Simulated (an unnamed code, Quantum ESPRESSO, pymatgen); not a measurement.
## NiS (Millerite): is the PBEsol cell converged?

The experiment: a structure determination of NiS (Millerite) (Canadian Mineralogist 12 253 1974; from the Crystallography Open Database) gives coordinates of symmetry R3m and, in the standard setting, a = 9.6190 Å, c = 3.1499 Å; the temperature isn't stated. Of 1 other database entry left by a screen for date, conditions and known doubts (one for each paper, copies merged, outliers from papers on other subjects dropped), 1 agrees within 0.3 % on the edges; its volume differs by -0.5 %. The database also has entries of this formula in P6_3/mmc and P6_3mc, which weren't examined. The calculations give a static lattice, without the thermal and zero-point expansion that the measured cell holds, so a cell somewhat smaller than measured can be the better one. Before PBEsol is judged against this, how far do numerical settings move its result?

Main program and level: unnamed code; plane-wave DFT, scalar-relativistic, without spin-orbit coupling; levels PBEsol, program as each step says.

## (1) The structure

The structure is trigonal, space group R3m (No. 160). Conventional cell: a = 9.619 Å, b = 9.619 Å, c = 3.150 Å, α = 90.00°, β = 90.00°, γ = 120.00°. Ni has 5 S at 2.26 to 2.38 Å nearest. S has 5 Ni at 2.26 to 2.38 Å nearest. Farther neighbours and most contacts between anions are not listed.

## (2) PBEsol, the base run

The work starts with PBEsol at the base settings of this series. The cutoff is 420 eV.

File input.yaml:

```yaml
crystal:
  lattice:
    - [4.8095, 2.7767661197, 1.0499666667]
    - [-4.8095, 2.7767661197, 1.0499666667]
    - [0.0, -5.5535322393, 1.0499666667]
  atoms:
    - { symbol: Ni, position: [0.00019, 0.26362, 0.00019], spin: 1.0 }
    - { symbol: Ni, position: [0.00019, 0.00019, 0.26362], spin: 1.0 }
    - { symbol: Ni, position: [0.26362, 0.00019, 0.00019], spin: 1.0 }
    - { symbol: S, position: [0.7288, 0.3916, 0.7288] }
    - { symbol: S, position: [0.7288, 0.7288, 0.3916] }
    - { symbol: S, position: [0.3916, 0.7288, 0.7288] }
magnetization:
  spin_polarized: true
kpoints:
  mp_grid: { grid: [9, 9, 9] }
scf:
  occupations: { method: fermi_dirac, width: 0.05 }
hamiltonian:
  xc: pbesol
  pseudopotentials: { kind: paw, paw: { folder: soft_1 }, xc_functional: pbe }
relax:
  f_tol: 0.01
  max_steps: 60
  cell: { stress_tol: 0.02 }
output:
  forces: true
  stress: true
  write_density: true
  write_potential: true
  elf: true
  volumetric_format: npy
```

The run is started by

```console
$ dft run input.yaml --threads 4 --pin off --max-ram 10240MiB --backend cpu --events-out ev --progress --plain --runs-dir out
```

Numbers of over 12 decimals in the logs are rounded to 6 here.

What it wrote:

```text
Engine: dft, aarch64-unknown-linux-gnu
Pseudopotentials: kind: paw
Pseudopotential: Ni, paw, valence charge 18, recommended cutoff 420 eV (normal), soft_1/Ni.paw
Pseudopotential: S, paw, valence charge 6, recommended cutoff 420 eV (normal), soft_1/S.paw
Functional definition: PBEsol
  exchange = pbesol_x
  correlation = pbesol_c
Crystal: 6 atoms, lattice volume = 84.133 Å³
Basis set: ecut = 420 eV, 1659 PW (Γ), exchange–correlation on 80×80×80 points (8 copies of the dense FFT grid, shifted against one another)
Bands: 45, of which v1, the nominal top of the filled ones, is band 36 counted from 1 (35 counted from 0)
Symmetry: 6 space group operations
Space group: R3m (ITA 160), of the structure as read, at distance tolerance 4.4e-5 Å
Magnetic group: BNS 160.65 (UNI 1295), of the structure as read, at distance tolerance 4.4e-5 Å
k-points: 85 of 729 (time reversal used)
Non-local potential: Ni, projectors of the file, l = 0: 3, l = 1: 2, l = 2: 3, l = 3: 1
Non-local potential: S, projectors of the file, l = 0: 2, l = 1: 2, l = 2: 1
PAW form: soft (Blöchl's): semilocal exchange-correlation on the pseudo side does not see the compensation charge
PAW frozen core: Ni, regenerated for the run's functional, and the local potential with it (the file was generated under x = pbe(κ = 0.804, μ = 0.219515), c = pbe(β = 0.066725))
PAW frozen core: S, regenerated for the run's functional, and the local potential with it (the file was generated under x = pbe(κ = 0.804, μ = 0.219515), c = pbe(β = 0.066725))
PAW one-centre angular grid: Ni, 590 points (default); XC on 64 Gauss nodes
PAW one-centre angular grid: S, 110 points (default); XC on 64 Gauss nodes
Initial density: superposition of atomic densities (chi_scale 0.1, normalization cell)
Starting moments: Σ|m| = 3 μB on 3 of 6 sites
Initial wavefunctions: pseudopotential atomic-orbital guess
Functional: x = pbesol(κ = 0.804, μ = 0.123457), c = pbesol(β = 0.046)
iter 1 solved again at ethr=1.17e-3 eV; its pass at ethr=3.10e-3 eV (dr2=8.43e-1 eV) is discarded
SCF iter   1: F=—  HF=-20067.757937 eV  |F-HF|=—  |Δ(HF+E_count)|=         —  Δρ=3.24e-2 (↑3.24e-2 ↓2.94e-2)  dr2=8.77e-1  dr2_m=3.57e-1  M=2.066 μB ∫|m|=2.183 μB  β_m=0.30  ethr=1.17e-3  ⟨swp⟩=1.6  Hψ=41623  notcnv=0
Mixer restart at iter 1: flushing history
preconditioner: auto → Kerker (q_TF=auto, 2.658 Å⁻¹)  [metal: Δε(μ)=0.004 eV  Ē_g=8.459 eV  σ=0.050 eV  W_gap=0.02  n_scr=30 (ndim 8)  ℏωp=28.0 eV  f_vac=0.000  D(μ)=4.96/eV (n_scr^D=42)]
spin=Collinear: Kerker preconditioning applied to the charge; magnetization (m = ρ↑ − ρ↓) channel mixes plain (no charge-response kernel on spin).
SCF iter   2: F=—  HF=-20068.845513 eV  |F-HF|=—  |Δ(HF+E_count)|=    1.09e0  Δρ=3.63e-2 (↑2.18e-2 ↓3.63e-2)  dr2=8.62e-1  dr2_m=4.77e-1  M=1.733 μB ∫|m|=1.861 μB  β_m=0.65  ethr=1.17e-3  ⟨swp⟩=1.8  Hψ=8080  notcnv=0
SCF iter   3: F=—  HF=-20071.280553 eV  |F-HF|=—  |Δ(HF+E_count)|=    2.44e0  Δρ=3.55e-2 (↑2.03e-2 ↓3.55e-2)  dr2=7.55e-1  dr2_m=5.42e-1  M=1.183 μB ∫|m|=1.333 μB  β_m=0.60  ethr=1.17e-3  ⟨swp⟩=2.9  Hψ=12282  notcnv=0
SCF iter   4: F=—  HF=-20072.196103 eV  |F-HF|=—  |Δ(HF+E_count)|=   9.16e-1  Δρ=3.04e-2 (↑5.78e-3 ↓3.04e-2)  dr2=6.66e-1  dr2_m=2.25e-1  M=0.640 μB ∫|m|=0.762 μB  β_m=0.58  ethr=1.05e-3  ⟨swp⟩=2.5  Hψ=10349  notcnv=0  defer=275
SCF iter   5: F=—  HF=-20072.358292 eV  |F-HF|=—  |Δ(HF+E_count)|=   1.62e-1  Δρ=2.06e-2 (↑2.06e-2 ↓9.76e-3)  dr2=4.79e-1  dr2_m=2.45e-2  M=0.245 μB ∫|m|=0.296 μB  β_m=0.92  ethr=9.25e-4  ⟨swp⟩=3.5  Hψ=16189  notcnv=0  defer=275
SCF iter   6: F=—  HF=-20072.437832 eV  |F-HF|=—  |Δ(HF+E_count)|=   7.95e-2  Δρ=1.88e-2 (↑1.69e-2 ↓1.88e-2)  dr2=7.75e-1  dr2_m=1.27e-3  M=-0.065 μB ∫|m|=0.072 μB  β_m=0.96  ethr=6.65e-4  ⟨swp⟩=1.8  Hψ=9618  notcnv=0  defer=246
SCF iter   7: F=—  HF=-20072.310387 eV  |F-HF|=—  |Δ(HF+E_count)|=         —  Δρ=4.44e-3 (↑9.02e-4 ↓4.44e-3)  dr2=1.19e-2  dr2_m=4.87e-3  M=-0.020 μB ∫|m|=0.027 μB  β_m=0.96  ethr=6.65e-4  ⟨swp⟩=2.0  Hψ=11054  notcnv=0  defer=247
Mixer restart at iter 7: flushing history
SCF iter   8: F=—  HF=-20072.316536 eV  |F-HF|=—  |Δ(HF+E_count)|=   6.15e-3  Δρ=5.70e-3 (↑5.70e-3 ↓4.46e-3)  dr2=4.71e-2  dr2_m=3.20e-4  M=-0.006 μB ∫|m|=0.009 μB  β_m=0.96  ethr=1.65e-5  ⟨swp⟩=2.9  Hψ=17598  notcnv=0  defer=251
SCF iter   9: F=—  HF=-20072.308696 eV  |F-HF|=—  |Δ(HF+E_count)|=   7.84e-3  Δρ=1.60e-3 (↑1.05e-3 ↓1.60e-3)  dr2=3.23e-3  dr2_m=6.22e-5  M=-0.004 μB ∫|m|=0.006 μB  β_m=0.85  ethr=1.65e-5  ⟨swp⟩=2.0  Hψ=15050  notcnv=0  defer=245
SCF iter  10: F=—  HF=-20072.307502 eV  |F-HF|=—  |Δ(HF+E_count)|=   1.19e-3  Δρ=2.80e-4 (↑2.80e-4 ↓6.25e-5)  dr2=6.54e-5  dr2_m=1.52e-5  M=-0.001 μB ∫|m|=0.002 μB  β_m=0.93  ethr=4.49e-6  ⟨swp⟩=2.4  Hψ=12983  notcnv=0  defer=245
SCF iter  11: F=—  HF=-20072.307493 eV  |F-HF|=—  |Δ(HF+E_count)|=   9.21e-6  Δρ=1.47e-4 (↑5.85e-5 ↓1.47e-4)  dr2=2.25e-5  dr2_m=1.63e-6  M=-0.000 μB ∫|m|=0.001 μB  β_m=0.96  ethr=9.08e-8  ⟨swp⟩=2.7  Hψ=12121  notcnv=0  defer=245
SCF iter  12: F=—  HF=-20072.307491 eV  |F-HF|=—  |Δ(HF+E_count)|=   1.99e-6  Δρ=9.03e-5 (↑3.58e-5 ↓9.03e-5)  dr2=9.26e-6  dr2_m=6.63e-7  M=-0.000 μB ∫|m|=0.000 μB  β_m=0.98  ethr=3.13e-8  ⟨swp⟩=1.0  Hψ=7650  notcnv=0  defer=245
[...]
SCF 1 converged in 16 iterations: F = -20072.307490 eV  dr2 = 3.46e-11
  greatest PAW one-centre occupation: 1.001 electrons in one spin orbital (limit 2), on the Ni atom at site 2 (counted from 0), in its partial waves of l = 1
relax step   1: F+E_penalty+E_count = -20072.30749044 eV  Δ(F+E_penalty+E_count) = +0.000e0 eV  max|allowed force component| = 1.757e-1 eV/Å  Δτ_max = 0.0000 Å  P = -7.887 GPa  Ω = 84.133 Å³  (16 SCF iters, dr2 threshold 1.00e-7 eV, accepted)
[...]
relax step   2: F+E_penalty+E_count = -20072.41010933 eV  Δ(F+E_penalty+E_count) = -1.026e-1 eV  max|allowed force component| = 9.013e-2 eV/Å  Δτ_max = 0.0048 Å  P = -3.900 GPa  Ω = 81.391 Å³  energy of the carried Pulay correction = +1.044e-3 eV  (9 SCF iters, dr2 threshold 6.00e-7 eV, accepted)
[...]
relax step   3: F+E_penalty+E_count = -20072.44022126 eV  Δ(F+E_penalty+E_count) = -3.011e-2 eV  max|allowed force component| = 2.405e-2 eV/Å  Δτ_max = 0.0075 Å  P = +0.600 GPa  Ω = 78.805 Å³  energy of the carried Pulay correction = +2.062e-3 eV  (9 SCF iters, dr2 threshold 6.00e-7 eV, accepted)
[...]
relax step   4: F+E_penalty+E_count = -20072.44002447 eV  Δ(F+E_penalty+E_count) = +1.968e-4 eV  max|allowed force component| = 5.759e-2 eV/Å  Δτ_max = 0.0052 Å  P = +0.172 GPa  Ω = 78.953 Å³  energy of the carried Pulay correction = +2.003e-3 eV  (7 SCF iters, dr2 threshold 6.00e-7 eV, rejected (line search))
[...]
relax step   5: F+E_penalty+E_count = -20072.44065696 eV  Δ(F+E_penalty+E_count) = -4.357e-4 eV  max|allowed force component| = 8.239e-3 eV/Å  Δτ_max = 0.0008 Å  P = +0.273 GPa  Ω = 78.959 Å³  energy of the carried Pulay correction = +2.000e-3 eV  (11 SCF iters, accepted)
[...]
relax step   6: F+E_penalty+E_count = -20072.44072990 eV  Δ(F+E_penalty+E_count) = -7.294e-5 eV  max|allowed force component| = 4.718e-4 eV/Å  Δτ_max = 0.0006 Å  P = +0.002 GPa  Ω = 79.098 Å³  energy of the carried Pulay correction = +1.945e-3 eV  (7 SCF iters, dr2 threshold 1.91e-7 eV, accepted)
[...]
relax step   7: F+E_penalty+E_count = -20072.43868820 eV  Δ(F+E_penalty+E_count) = +2.042e-3 eV  max|allowed force component| = 6.223e-4 eV/Å  Δτ_max = 0.0000 Å  P = +0.011 GPa  Ω = 79.098 Å³  stress off target by 1.13e-2 GPa  SCF on the basis re-selected at this cell (its energy is not comparable with the rows above)  (11 SCF iters)
basis re-selected at this cell: Δ(F+E_penalty+E_count) = +2.042e-3 eV, ΔP = +0.009 GPa vs the last step (what re-selecting the basis moved, of the pressure what is left beyond the Pulay correction that the steps carried, after the strain that the cell walked since its last selection, with what the two solves' SCF thresholds leave and, on support functions, any second-order correction that the steps lacked; it is no m [...]
SCF converged after 11 iterations
Magnetization: -0.0000 μB (36.0000 up, 36.0000 down)
Absolute magnetization: 0.0000 μB (∫|ρ↑−ρ↓|, with the PAW one-centre terms)
Spin contamination: 0.0000 ħ² per cell (⟨S²⟩ above its minimum at these occupations)
Per-site moments (μB) at R_I (Å): [(-5.802030752081774e-10, 0.911627), (-5.802032090836901e-10, 0.911627), (-5.802030421302203e-10, 0.911627), (1.2997620609688557e-10, 0.911627), (1.299762925829572e-10, 0.911627), (1.29976192588004e-10, 0.911627)]
Free energy (F): -20072.438688 eV
Harris-Foulkes:  -20072.438688 eV  (|F-HF|=3.64e-12)
Internal energy: -20072.414191 eV  (E = F + TS)
E sigma→0 (E₀):  -20072.426439 eV
Entropy (-TS):   -0.024497 eV (-4.083 meV/atom)
Fermi energy:    13.236813 eV
--- Per-component energies (eV) ---
  E_band       = -1047.500547
  E_kinetic    = 1344.350765
  E_local      = -11845.636561  (includes V_loc(G=0)·N_el)
  E_nonlocal   = -241.205815
  E_hartree    = 6101.609098
  E_xc         = -603.499611
  E_vxc        = -688.021381  (∫ρ·V_xc dr)
  E_paw        = -6643.424634  (= ΣΔE_a)
  E_vpaw       = -1820.208674  (= ΣTr[D̂ρ^β])
  E_aug_tail   = 0.002826  (compensation charges beyond the density's cutoff)
  E_ewald      = -8185.387975
  E_core_change = 0.777716  (= ΣΔE_core)
  E_smearing   = -0.024497  (= −TS)
  E_closure    = 0.000000  (closes the sum)
  Σ components = -20072.438688   (vs F -20072.438688, Δ=0.00e0)
--- Forces (eV/Å), atoms counted from 1 ---
  atom   1  Ni    -0.00053889     0.00031113     0.00002823
  atom   2  Ni     0.00000000    -0.00062225     0.00002823
  atom   3  Ni     0.00053889     0.00031113     0.00002823
  atom   4  S      0.00016842    -0.00009724    -0.00002830
  atom   5  S     -0.00000000     0.00019447    -0.00002830
  atom   6  S     -0.00016842    -0.00009724    -0.00002830
  max |Σ_I F_I| component: 1.88e-7 eV/Å
--- Stress (GPa, compression-positive) ---
        0.010905      -0.000000       0.000000
       -0.000000       0.010905       0.000000
        0.000000       0.000000       0.011272
  P = ⅓ Tr σ = 0.0110 GPa (0.110 kbar)
--- Band table (eV; the first three rows and the last of 170) ---
  k-point 0 ↑: bands = [... 32 lower, 11.5697, 12.2188, 13.0434, 14.0346, 14.0346, 14.2571, 14.2571, 17.5223, ... 5 higher]
  k-point 1 ↑: bands = [... 32 lower, 11.6038, 12.3009, 12.6522, 13.3176, 13.3497, 14.4261, 14.4652, 18.2898, ... 5 higher]
  k-point 2 ↑: bands = [... 32 lower, 11.6938, 12.1264, 12.4489, 12.6584, 12.6694, 14.3687, 14.4859, 18.2786, ... 5 higher]
  k-point 84 ↓: bands = [... 32 lower, 11.6263, 11.7404, 12.3639, 12.4892, 13.6047, 13.7818, 14.6789, 16.8672, ... 5 higher]
--- Relaxed structure (6 steps of the walk, 5 accepted, 1 SCFs on fresh bases) ---
  F+E_penalty+E_count = -20072.43868820 eV   max|allowed force component| = 6.223e-4 eV/Å   (the final SCF, on the basis selected at the relaxed cell)
  cell:  # Å, volume = 79.0977 Å³
    - [4.705472, 2.716705, 1.031257]
    - [-4.705472, 2.716705, 1.031257]
    - [0, -5.433411, 1.031257]
  atoms:
    - { symbol: Ni, position: [0.00312113, 0.267766, 0.00312113] }
    - { symbol: Ni, position: [0.00312113, 0.00312113, 0.267766] }
    - { symbol: Ni, position: [0.267766, 0.00312113, 0.00312113] }
    - { symbol: S, position: [0.725421, 0.388349, 0.725421] }
    - { symbol: S, position: [0.725421, 0.725421, 0.388349] }
    - { symbol: S, position: [0.388349, 0.725421, 0.725421] }
```

The job ended after 2.3 min (4 threads of Arm Neoverse V2, shared host; peak memory 0.73 GiB; 9 min of CPU time).

The PAW files were generated with PBE; the program regenerates their frozen core and local potential for this functional.

The steps of the relaxation:

| step | energy less that of the first step (eV) | largest force component (eV/Å) | pressure (GPa) | volume (Å³) |
| --- | --- | --- | --- | --- |
| 1 | 0.0000 | 0.1757 | -7.89 | 84.13 |
| 2 | -0.1026 | 0.0901 | -3.90 | 81.39 |
| 3 | -0.1327 | 0.0241 | 0.60 | 78.81 |
| 4 | -0.1325 | 0.0576 | 0.17 | 78.95 |
| 5 | -0.1332 | 0.0082 | 0.27 | 78.96 |
| 6 | -0.1332 | 0.0005 | 0.00 | 79.10 |
| 7* | -0.1312 | 0.0006 | 0.01 | 79.10 |

Relaxation steps marked * repeat the geometry before them on a plane-wave basis chosen anew for their cell, so energy and pressure can jump there. Relaxation step 4 was tried and not accepted.

The run keeps the 6 symmetry operations that it works with, so distortions that break them were not tested.

| conventional cell, symmetrised | before | after | change |
| --- | --- | --- | --- |
| a (Å) | 9.619 | 9.411 | -2.2 % |
| b (Å) | 9.619 | 9.411 | -2.2 % |
| c (Å) | 3.150 | 3.094 | -1.8 % |
| volume (Å³/atom) | 14.02 | 13.18 | -6.0 % |

The atoms that moved most (Å, as changes of fractional coordinates times the final cell):

| atom | dx | dy | dz | length |
| --- | --- | --- | --- | --- |
| Ni2 | 0.000 | -0.007 | 0.010 | 0.012 |
| Ni1 | -0.006 | 0.003 | 0.010 | 0.012 |
| Ni3 | 0.006 | 0.003 | 0.010 | 0.012 |
| S4 | -0.001 | 0.000 | -0.010 | 0.010 |
| S6 | 0.001 | 0.000 | -0.010 | 0.010 |
| S5 | 0.000 | -0.001 | -0.010 | 0.010 |

The relaxed structure:

```xyz
6
Lattice="4.7055 2.7167 1.0313 -4.7055 2.7167 1.0313 0.0000 -5.4334 1.0313" Properties=species:S:1:pos:R:3 pbc="T T T"
Ni   -1.2453    0.7190    0.2826
Ni    0.0000   -1.4379    0.2826
Ni    1.2453    0.7190    0.2826
S     1.5861   -0.9157    1.8967
S     0.0000    1.8315    1.8967
S    -1.5861   -0.9157    1.8967
```

Conventional cell: a = 9.4109 Å (-2.16 %), c = 3.0938 Å (-1.78 %); volume 13.183 Å³ an atom; the starting moments died out.

PBEsol: volume error -6.0 %.

## (3) PBEsol, k-mesh 4×4×4

This run takes the base input with another k-mesh, to see whether the cell has converged in Brillouin-zone sampling.

input.yaml, as its differences from that of step 2:

```diff
@@ -15,3 +15,3 @@
 kpoints:
-  mp_grid: { grid: [9, 9, 9] }
+  mp_grid: { grid: [4, 4, 4] }
 scf:
@@ -28,5 +28 @@
   stress: true
-  write_density: true
-  write_potential: true
-  elf: true
-  volumetric_format: npy
```

What it wrote:

```text
[...]
Crystal: 6 atoms, lattice volume = 84.133 Å³
Basis set: ecut = 420 eV, 1659 PW (Γ), exchange–correlation on 80×80×80 points (8 copies of the dense FFT grid, shifted against one another)
Bands: 45, of which v1, the nominal top of the filled ones, is band 36 counted from 1 (35 counted from 0)
Symmetry: 6 space group operations
[...]
- [-4.701927, 2.714659, 1.031238]
    - [0, -5.429318, 1.031238]
  atoms:
    - { symbol: Ni, position: [0.00384286, 0.268195, 0.00384286] }
    - { symbol: Ni, position: [0.00384286, 0.00384286, 0.268195] }
    - { symbol: Ni, position: [0.268195, 0.00384286, 0.00384286] }
    - { symbol: S, position: [0.725074, 0.387172, 0.725074] }
    - { symbol: S, position: [0.725074, 0.725074, 0.387172] }
    - { symbol: S, position: [0.387172, 0.725074, 0.725074] }
[key lines of the parts left out:]
SCF converged after 11 iterations
Magnetization: 0.0000 μB (36.0000 up, 36.0000 down)
Free energy (F): -20072.494345 eV
Fermi energy:    13.168331 eV
P = ⅓ Tr σ = 0.0117 GPa (0.117 kbar)
```

It took 20 s on 4 threads; peak memory 0.42 GiB.

Conventional cell: a = 9.4039 Å (-2.24 %), c = 3.0937 Å (-1.78 %); volume 13.163 Å³ an atom; the starting moments died out.

PBEsol, k-mesh 4×4×4: volume error -6.1 %, against -6.0 % for PBEsol; the edges move by 0.08 % at most.

## (4) PBEsol, k-mesh 7×7×7

This run takes the base input with another k-mesh, to see whether the cell has converged in Brillouin-zone sampling.

input.yaml, as its differences from that of step 3:

```diff
@@ -15,3 +15,3 @@
 kpoints:
-  mp_grid: { grid: [4, 4, 4] }
+  mp_grid: { grid: [7, 7, 7] }
 scf:
```

What it wrote:

```text
[...]
Crystal: 6 atoms, lattice volume = 84.133 Å³
Basis set: ecut = 420 eV, 1659 PW (Γ), exchange–correlation on 80×80×80 points (8 copies of the dense FFT grid, shifted against one another)
Bands: 45, of which v1, the nominal top of the filled ones, is band 36 counted from 1 (35 counted from 0)
Symmetry: 6 space group operations
[...]
- [-4.699989, 2.713540, 1.033856]
    - [0, -5.427080, 1.033856]
  atoms:
    - { symbol: Ni, position: [0.00310254, 0.267796, 0.00310254] }
    - { symbol: Ni, position: [0.00310254, 0.00310254, 0.267796] }
    - { symbol: Ni, position: [0.267796, 0.00310254, 0.00310254] }
    - { symbol: S, position: [0.725471, 0.388256, 0.725471] }
    - { symbol: S, position: [0.725471, 0.725471, 0.388256] }
    - { symbol: S, position: [0.388256, 0.725471, 0.725471] }
[key lines of the parts left out:]
SCF converged after 11 iterations
Magnetization: -0.0000 μB (36.0000 up, 36.0000 down)
Free energy (F): -20072.426011 eV
Fermi energy:    13.231404 eV
P = ⅓ Tr σ = 0.0115 GPa (0.115 kbar)
```

Run time: 66 s. Hardware: 4 threads; peak memory 0.55 GiB.

Conventional cell: a = 9.4000 Å (-2.28 %), c = 3.1016 Å (-1.53 %); volume 13.185 Å³ an atom; the starting moments died out.

PBEsol, k-mesh 7×7×7: volume error -6.0 %, against -6.0 % for PBEsol; the edges move by 0.25 % at most.

[end of part 1 of 2]

[Logs are printed without paths, hosts, clocks, repeated set-up lines and the standing remarks that a program may print on its own settings, such as how far it seeks lower states.]

[Hosts, paths, dates, database ids (printed as entryN), source tags and the programs' standing remarks are cut or masked in the printed files.]

[Quantum ESPRESSO's closing line is left out.]

[This study's Quantum ESPRESSO runs used version 7.5.]
